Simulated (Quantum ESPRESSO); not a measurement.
Entries from a set of simulations; values are calculated unless marked as measured. Some values are withheld and marked by numbers in brackets.

## Angle-resolved view of monolayer T-ZrS2, strain +5 %

The cell holds 3 atoms: 2 S and 1 Zr. Its edges and angles: a = 3.811 Å, b = 3.811 Å, c = 17.916 Å, α = 90.0°, β = 90.0°, γ = 120.0°. It derives from ZrS2. How the cell was made: sheets cut from a layered crystal; 1 sheet; biaxial strain (%): 5.; then relaxed. Regions: L1, 1 atom (1 S); L2, 1 atom (1 Zr); L3, 1 atom (1 S). Vacuum lies along c.

* method: DFT, PBEsol, plane waves, ultrasoft GBRV pseudopotentials, scalar-relativistic
* program: Quantum ESPRESSO 7.5
* settings of one run: cutoff 544.2 eV, 12×12×1 k-mesh, fd occupations, smearing width 0.02 eV, gbrv-pbesol-1.5, 20 bands, spectral half width 0.2 eV, supercell matrix ([1, 0, 0], [0, 1, 0], [0, 0, 1]), weights of the smooth orbitals' plane-wave coefficients, renormalised
* notes: The affinity uses the Kohn–Sham gap, which is too small, so the true affinity is lower and the true ionisation potential usually higher.
* ionisation potential: [1]
* electron affinity (Kohn–Sham): 5.08 eV

**Monolayer T-HfS2, strain -3 %: surface electronic structure**

The cell holds 3 atoms: 2 S and 1 Hf. Cell: a = 3.530 Å, b = 3.530 Å, c = 17.859 Å, α = 90.0°, β = 90.0°, γ = 120.0°. It derives from HfS2. How the cell was made: sheets cut from a layered crystal; 1 sheet; biaxial strain (%): -3.; then relaxed. Regions: L1, 1 atom (1 S); L2, 1 atom (1 Hf); L3, 1 atom (1 S). Vacuum lies along c.

```xyz
3
Lattice="3.5305 0.0000 0.0000 -1.7652 3.0575 0.0000 0.0000 0.0000 17.8588" Properties=species:S:1:pos:R:3
S     0.0000    2.0383   10.3994
Hf    0.0000    0.0000    8.9294
S     1.7652    1.0192    7.4594
```

- method: DFT, PBEsol, plane waves, ultrasoft GBRV pseudopotentials, scalar-relativistic
- program: Quantum ESPRESSO 7.5
- settings of one run: cutoff 544.2 eV, 12×12×1 k-mesh, fd occupations, smearing width 0.02 eV, gbrv-pbesol-1.5, 20 bands, spectral half width 0.05 eV, supercell matrix ([1, 0, 0], [0, 1, 0], [0, 0, 1]), weights of the smooth orbitals' plane-wave coefficients, renormalised
- notes: Spin–orbit coupling is left out, which matters for the heavy atoms here. The affinity uses the Kohn–Sham gap, which is too small, so the true affinity is lower and the true ionisation potential usually higher.
- ionisation potential: [2]
- electron affinity (Kohn–Sham): 5.27 eV

Q: Give the missing entries.

[1] ionisation potential (ZrS2): 6.65 eV. The valence top of monolayer T-ZrS2, strain +5 % lies 6.65 eV below the vacuum and the lowest empty level 5.08 eV.
[2] ionisation potential (HfS2): 6.18 eV. The valence top of monolayer T-HfS2, strain -3 % lies 6.18 eV below the vacuum and the lowest empty level 5.27 eV.

Measured cost of this study's runs, whether or not they are used above (3 atoms, cutoff 544.2 eV), on shared hosts:

| program | run | level | formula | k-mesh | hardware | wall time |
| --- | --- | --- | --- | --- | --- | --- |
| Quantum ESPRESSO's pw.x | relaxation of atoms | PBEsol+D3(BJ) | HfS2 | 6×6×1 | 4 MPI ranks of Arm Neoverse N1 | 1.7 min |
| Quantum ESPRESSO's pw.x | SCF | PBEsol | HfS2 | 12×12×1 | 4 MPI ranks of Arm Neoverse N1 | 50 s |
| Quantum ESPRESSO's pp.x and average.x | post-processing | PBEsol | HfS2 | 12×12×1 | 1 thread of Arm Neoverse N1 | 3.1 s |
| Quantum ESPRESSO's pw.x | bands at fixed density | PBEsol | HfS2 | – | 4 MPI ranks of Arm Neoverse N1 | 48 s |
| Quantum ESPRESSO's pw.x | SCF | PBEsol | HfS2 | 6×6×4 | 4 MPI ranks of Arm Neoverse V2 | 5.2 s |
| Quantum ESPRESSO's pw.x | relaxation of atoms | PBEsol+D3(BJ) | ZrS2 | 6×6×1 | 4 MPI ranks of Arm Neoverse N1 | 1.9 min |
| Quantum ESPRESSO's pw.x | SCF | PBEsol | ZrS2 | 12×12×1 | 4 MPI ranks of Arm Neoverse N1 | 47 s |
| Quantum ESPRESSO's pp.x and average.x | post-processing | PBEsol | ZrS2 | 12×12×1 | 1 thread of Arm Neoverse N1 | 2.7 s |
| Quantum ESPRESSO's pw.x | bands at fixed density | PBEsol | ZrS2 | – | 4 MPI ranks of Arm Neoverse N1 | 51 s |
| Quantum ESPRESSO's pw.x | SCF | PBEsol | ZrS2 | 6×6×4 | 4 MPI ranks of AMD EPYC 9R14 (Zen 4) | 4.7 s |

Each time is that of one step. Some steps read the files of earlier runs, which need not all be listed here.

[Logs are printed without paths, hosts, clocks, repeated set-up lines and the standing remarks that a program may print on its own settings, such as how far it seeks lower states.]

[Hosts, paths, dates, database ids (printed as entryN), source tags and the programs' standing remarks are cut or masked in the printed files.]

[Maps of the electrostatic potential energy from the unnamed code leave out the sawtooth potential of an applied field or a dipole correction, so their vacuum need not be flat; work functions include it.]
